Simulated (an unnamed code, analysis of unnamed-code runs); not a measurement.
# AlN (P6_3mc): V_N, q = +1, part 2 of 2

Wanted: the geometry of V_N at charge +1 in AlN (P6_3mc), and the states that it brings. We take a cell of 96 host atoms with 1 N taken out.

unnamed code; plane-wave PAW DFT, LDA; relaxation and single points of a defect supercell at fixed charge in a uniform background.

So far: Set-up; Geometry, LDA.

## (3) Single point

Level of this step: plane-wave PAW DFT, LDA; single point of a charged defect supercell on the structure relaxed with LDA (unnamed code).

This run also reports how far each state near the gap is spread.

qp1.point/input.yaml

```yaml
crystal:
  checkpoint: "../qp1.relax_smeared.run"
  host: checkpoint
total_charge: 1
basis:
  ecutwfc: 420
  xc_grid: 2
hamiltonian:
  xc: lda
kpoints:
  mp_grid: { grid: [1, 1, 1] }
scf:
  occupations: { method: fermi_dirac, width: 0.01 }
  max_iter: 80
output:
  forces: true
  eigenvalues: true
  charged_corrections:
    epsilon: [4.5, 4.5, 4.73]
    static_epsilon: [8.21, 8.21, 9.77]
    defect_position: [0.5, 0.666667, 0.439496]
  eigenstates: { localisation: true }
  populations: true
  band_densities: [{ bands: [v1, v1] }, { bands: [c1, c1] }]
  write_density: true
  write_potential: true
  volumetric_format: npy
  elf: true
checkpoint:
  write: "../qp1.point.run"
  compress: false
  write_wavefunctions: false
  write_every: 100000
```

Launch:

```sh
> dft run input.yaml --threads 4 --pin off --max-ram 14131MiB --backend cpu --events-out ev --progress --plain --runs-dir out
```

Numbers of over 12 decimals in the logs are rounded to 6 here.

The log of the run:

```text
[...]
crystal.checkpoint: the structure is that of <dir>, a `relax` run, at its step 5: its result, under lda at a charge of 1 e; 95 atoms read, 0 with a starting moment; no density is read with it (checkpoint.read); crystal.structure_sha256 for this input is
[...]
Crystal: 95 atoms, lattice volume = 980.230 Å³
Basis set: ecut = 420 eV, 19239 PW (Γ), exchange–correlation on 144×144×144 points (8 copies of the dense FFT grid, shifted against one another)
Bands: 284, of which v1, the nominal top of the filled ones, is band 189 counted from 1 (188 counted from 0)
Symmetry: 1 space group operations
[...]
k-points: 1
[...]
SCF iter   1: F=—  HF=-42343.645822 eV  |F-HF|=—  |Δ(HF+E_count)|=         —  Δρ=6.42e-3  dr2=6.26e-1  ethr=1.77e-3  ⟨swp⟩=6.0  Hψ=1300  notcnv=0  defer=32
[...]
SCF iter   8: F=-42343.415451 eV  HF=-42343.415451 eV  |F-HF|=4.66e-8  |Δ(HF+E_count)|=   1.55e-8  Δρ=2.37e-6  dr2=5.52e-8  ethr=2.65e-11  ⟨swp⟩=21.0  Hψ=2556  notcnv=0
SCF 1 converged in 8 iterations: F = -42343.415451 eV  dr2 = 5.52e-8
[...]
SCF converged after 8 iterations
Free energy (F): -42343.415451 eV
[...]
Internal energy: -42343.415451 eV  (E = F + TS)
E sigma→0 (E₀):  -42343.415451 eV
Fermi energy:    9.156119 eV
[...]
--- Forces (eV/Å), atoms counted from 1 ---
  atom   1  Al    -0.00022774     0.00087934    -0.00155396
  atom   2  Al    -0.00081537    -0.00019619    -0.00159824
  [... 27 atoms left out ...]
  atom  30  Al    -0.00001653    -0.00173277    -0.00249109
  [... 2 atoms left out ...]
  atom  33  N     -0.00016354     0.00280907     0.00376015
  [... 11 atoms left out ...]
  atom  45  N     -0.00112549     0.00145430     0.00087880
  [... 27 atoms left out ...]
  atom  73  Al    -0.00210835    -0.00114875    -0.00754886
  [... 2 atoms left out ...]
  atom  76  Al    -0.00528272     0.00000930     0.00392225
  atom  77  Al     0.00389796    -0.00135141     0.00168735
  [... 1 atom left out ...]
  atom  79  N      0.00244011     0.00002670     0.00361076
  atom  80  N     -0.00137170     0.00056174     0.00512122
  [... 9 atoms left out ...]
  atom  90  N      0.00174496    -0.00108215    -0.00500952
  atom  91  N     -0.00275382     0.00014172    -0.00315963
  [... 4 atoms left out ...]
  max |Σ_I F_I| component: 5.43e-6 eV/Å
[...]
F Makov-Payne    = n/a  (the rows are of the electrons' constant alone; dft place-levels tells what screens the charge)
[...]
--- Band table (eV) ---
[...]
--- Löwdin populations: 95 sites ---
  site symbol       q [e]
     0     Al      1.9143
     1     Al      1.9149
  [... 27 atoms left out ...]
    29     Al      2.0904
  [... 2 atoms left out ...]
    32      N      6.0039
  [... 11 atoms left out ...]
    44      N      6.0006
  [... 27 atoms left out ...]
    72     Al      2.0569
  [... 2 atoms left out ...]
    75     Al      2.0909
    76     Al      2.0907
  [... 1 atom left out ...]
    78      N      6.0039
    79      N      6.0039
  [... 9 atoms left out ...]
    89      N      6.0006
    90      N      6.0007
  [... 4 atoms left out ...]
  spilling = 0.008039 (of n_electrons = 378.000000)
--- Band densities, each state counted as filled ---
  window                                       electrons  max residual (eV)  cut levels
  bands: [v1, v1]                               2.000000             3.2e-9           0
  bands: [c1, c1]                               2.000000             2.3e-4           0
```

Run time: 20 s. Hardware: 4 threads of Arm Neoverse N1, shared host; peak memory 1.1 GiB.

States next to the filling edge at the first k-point, on the run's own zero (eigenstates.tsv). The participation number counts the atoms that a state is spread over, of 95; bands count from 0.

```
spin  band  energy (eV)  occupation  participation  largest share on  share
both   183        6.470        2.00           34.0               N19   0.04
both   184        6.474        2.00           24.3               N11   0.08
both   185        6.785        2.00           50.8               N70   0.03
both   186        6.785        2.00           50.8               N22   0.03
both   187        7.001        2.00           53.8               N11   0.03
both   188        7.217        2.00           13.6              Al76   0.13
both   189       11.095        0.00           12.2              Al73   0.22
both   190       11.169        0.00           10.6              Al30   0.20
both   191       11.171        0.00           10.6              Al76   0.20
both   192       11.599        0.00           91.7               N93   0.02
both   193       11.995        0.00           87.6              Al73   0.02
```

Under LDA at the zone centre alone, the highest filled state is spread over 14 of 95 atoms, and the lowest empty one, 3.88 eV above it, is spread over 12 of 95 atoms.

Löwdin populations of the atoms near the centre, and their excess over far atoms of the same element, which can also hold differences between inequivalent host sites (the log counts sites from 0):

```
atom  distance from the centre (Å)  electrons  excess
Al77                          1.92      2.091   0.176
Al76                          1.92      2.091   0.176
Al30                          1.92      2.090   0.176
Al73                          1.97      2.057   0.142
 N80                          3.03      6.004  -0.005
 N79                          3.03      6.004  -0.005
 N33                          3.03      6.004  -0.005
 N91                          3.03      6.001  -0.009
```

Smooth density of the highest filled band in the ac plane at fractional y = 0.667, through the centre, with atoms of Al and N within 0.45 Å of it.

Ten steps, logarithmic in the rise over the least value, from '0' (0.00 Å⁻³) to '9' (0.12 Å⁻³), each cell a mean:
```
110000000000000000000000000000
000000000000000000000010000000
000000000000000000000000000000
000000000000000000011110000000
000000000000000000023432100000
001122000000000000036653200000
001243000000111013448753100000
000123210000111024798531000000
000013200000001112687410000000
000011100012345543245420000000
000000000024677777522221000000
000000010146889999742211000001
200000121147899999852111000012
100000111046899999873110000012
000000010036799998763000000000
000000000025689987631000000000
000000000013567775322210000000
000001100000122222466410000000
000013210000111124798310000000
000242100000121124568742000000
000232000000011111148753100000
000111000000000000145542100000
000000000000000000123321000000
000000000000000000000000000000
```
Columns run along a (10.7 Å), rows up along c (9.9 Å). Atoms in or near the plane, at fractional coordinates: Al at (0.00, 0.25), Al at (0.17, 0.50), N at (0.17, 0.19), N at (0.00, 0.44), Al at (0.00, 0.75), Al at (0.17, 0.00), N at (0.17, 0.69), N at (0.00, 0.94), Al at (0.50, 0.24), Al at (0.67, 0.50), N at (0.67, 0.19), Al at (0.50, 0.75), Al at (0.67, 0.00), N at (0.67, 0.69) and more.

Smooth density of the lowest empty band in the ac plane at fractional y = 0.667, through the centre, with atoms of Al and N within 0.45 Å of it.

Values in Å⁻³, 13 rows by 16 columns, each cell a mean:
```
0.00 0.00 0.00 0.00 0.00 0.00 0.00 0.00 0.00 0.00 0.00 0.00 0.00 0.00 0.00 0.00
0.00 0.00 0.00 0.00 0.00 0.00 0.00 0.00 0.00 0.00 0.00 0.00 0.00 0.00 0.00 0.00
0.00 0.00 0.00 0.00 0.00 0.00 0.00 0.00 0.00 0.00 0.00 0.01 0.01 0.01 0.00 0.00
0.00 0.00 0.01 0.00 0.00 0.00 0.00 0.00 0.00 0.01 0.02 0.02 0.01 0.00 0.00 0.00
0.00 0.00 0.00 0.00 0.00 0.00 0.01 0.03 0.03 0.01 0.06 0.01 0.00 0.00 0.00 0.00
0.00 0.00 0.00 0.00 0.00 0.01 0.04 0.07 0.08 0.05 0.01 0.00 0.00 0.00 0.00 0.00
0.00 0.00 0.00 0.00 0.00 0.01 0.03 0.04 0.04 0.04 0.00 0.00 0.00 0.00 0.00 0.00
0.00 0.00 0.00 0.00 0.00 0.00 0.01 0.02 0.03 0.02 0.01 0.00 0.00 0.00 0.00 0.00
0.00 0.00 0.00 0.00 0.00 0.01 0.05 0.13 0.14 0.07 0.01 0.00 0.00 0.00 0.00 0.00
0.00 0.00 0.00 0.00 0.00 0.01 0.03 0.04 0.03 0.02 0.04 0.01 0.00 0.00 0.00 0.00
0.00 0.00 0.01 0.00 0.00 0.00 0.00 0.00 0.00 0.01 0.06 0.02 0.00 0.00 0.00 0.00
0.00 0.00 0.00 0.00 0.00 0.00 0.00 0.00 0.00 0.00 0.01 0.02 0.01 0.00 0.00 0.00
0.00 0.00 0.00 0.00 0.00 0.00 0.00 0.00 0.00 0.00 0.00 0.01 0.01 0.00 0.00 0.00
```
Columns run along a (10.7 Å), rows up along c (9.9 Å). Atoms in or near the plane, at fractional coordinates: Al at (0.00, 0.25), Al at (0.17, 0.50), N at (0.17, 0.19), N at (0.00, 0.44), Al at (0.00, 0.75), Al at (0.17, 0.00), N at (0.17, 0.69), N at (0.00, 0.94), Al at (0.50, 0.24), Al at (0.67, 0.50), N at (0.67, 0.19), Al at (0.50, 0.75), Al at (0.67, 0.00), N at (0.67, 0.69) and more.

Valence density in the ac plane at fractional y = 0.667, through the centre, with atoms of Al and N within 0.45 Å of it. It is the smooth field of the valence electrons, not physical close to the nuclei.

Ten even steps from '_' (0.0 e/Å³) to '@' (3.6 e/Å³), each cell a mean:
```
@@**::__________________..--##@@**::__________________..--##
@@**::__________________..--%%@@**::__________________..--%%
++--..____________________..==++--..____________________::==
....________________________......________________________..
____________________________________________________________
______..::--::______________________..::--..________________
____..--##%%++..__________________..--##%%++..______________
____..==@@@@**::__________________..==@@@@**::______________
______::==++--..____________________::++**--..______________
________......________________________......________________
____________________________________________________________
--::..__________________________________________________..::
@@++::________________________________________________..--##
@@**::________________________________________________..--%%
++--..__________________________________________________::==
....______________________________________________________..
____________________________________________________________
______..::--::______________________..::--::________________
____..--##%%++..__________________..--##%%++..______________
____..==@@@@**::__________________..==%%@@**::______________
______::==++--..____________________::==++--..______________
________......________________________......________________
____________________________________________________________
--::..____________________..::--::..____________________..::
```
Columns run along a (10.7 Å), rows up along c (9.9 Å). Atoms in or near the plane, at fractional coordinates: Al at (0.00, 0.25), Al at (0.17, 0.50), N at (0.17, 0.19), N at (0.00, 0.44), Al at (0.00, 0.75), Al at (0.17, 0.00), N at (0.17, 0.69), N at (0.00, 0.94), Al at (0.50, 0.24), Al at (0.67, 0.50), N at (0.67, 0.19), Al at (0.50, 0.75), Al at (0.67, 0.00), N at (0.67, 0.69) and more.

From the caveats of place-levels on the LDA run of this state at the zone centre alone, each cut to its opening words:

- charge +1: it parts from the run at its places by a charge that spreads by about 2.3 Å along one vector (1.7 Å or more is wide), by its potential at epsilon [4.5, 4.5, [...]
- charge +1: its only k-point is the zone centre, where a defect's energies can be off by tenths of an eV or more

## (4) What came out

```json
{
  "charge": "+1",
  "total moment": "none, the run has no spin polarisation",
  "energy gained in the first finished relaxation of this state as set up": "2.77 eV, from the randomly displaced start",
  "largest displacement from the ideal sites": "0.08 Å",
  "atoms nearest to the centre": "Al 1.92, Al 1.92, Al 1.92, Al 1.97, N 3.03, N 3.03, N 3.03, N 3.03, N 3.04, N 3.04, N 3.07, N 3.07, Al 3.07, N 3.08 Å",
  "highest filled state at the first k-point": "spread over 14 of 95 atoms",
  "lowest empty state at the first k-point": "3.88 eV above it, spread over 12 of 95 atoms"
}
```

**Reading.** At charge +1 the cell relaxes by 2.77 eV from its start (a figure that depends in part on that start) in its first finished relaxation; after the last one (LDA) atoms stand up to 0.08 Å from the ideal sites; at the first k-point the highest filled state is spread over 14 of 95 atoms and the lowest empty one lies 3.88 eV above it. place-levels (LDA) holds charge +1 at 0 μB, and puts (+2/+1) at -0.06 eV and (+1/0) at 3.50 eV above the valence top, with a gap of 4.42 eV. The energy fell by 2.768 eV from the randomly displaced start; against the sites as typed, Al73 ends farthest off, by 0.08 Å, once the mean shift is taken out. Against a neutral run at the same places, place-levels reads the difference in charge as wide (2.32 Å where it is widest against the cell, wide from 1.71 Å); the carrier so read can be that of either run. Keep in mind: sampling at the zone centre alone can move energies of charged and open-shell states by tenths of an eV or more in cells of this size; LDA makes the gap too small and tends to spread out bound carriers.

[Logs are printed without paths, hosts, clocks, repeated set-up lines and the standing remarks that a program may print on its own settings, such as how far it seeks lower states.]

[Hosts, paths, dates, database ids (printed as entryN), source tags and the programs' standing remarks are cut or masked in the printed files.]

[A defect's name tells the site on which it was built; relaxed atoms can leave that site.]

[For some hosts the program warned that the k-mesh of the response run may be too coarse for force constants and the static dielectric constant; such warnings are not shown here.]
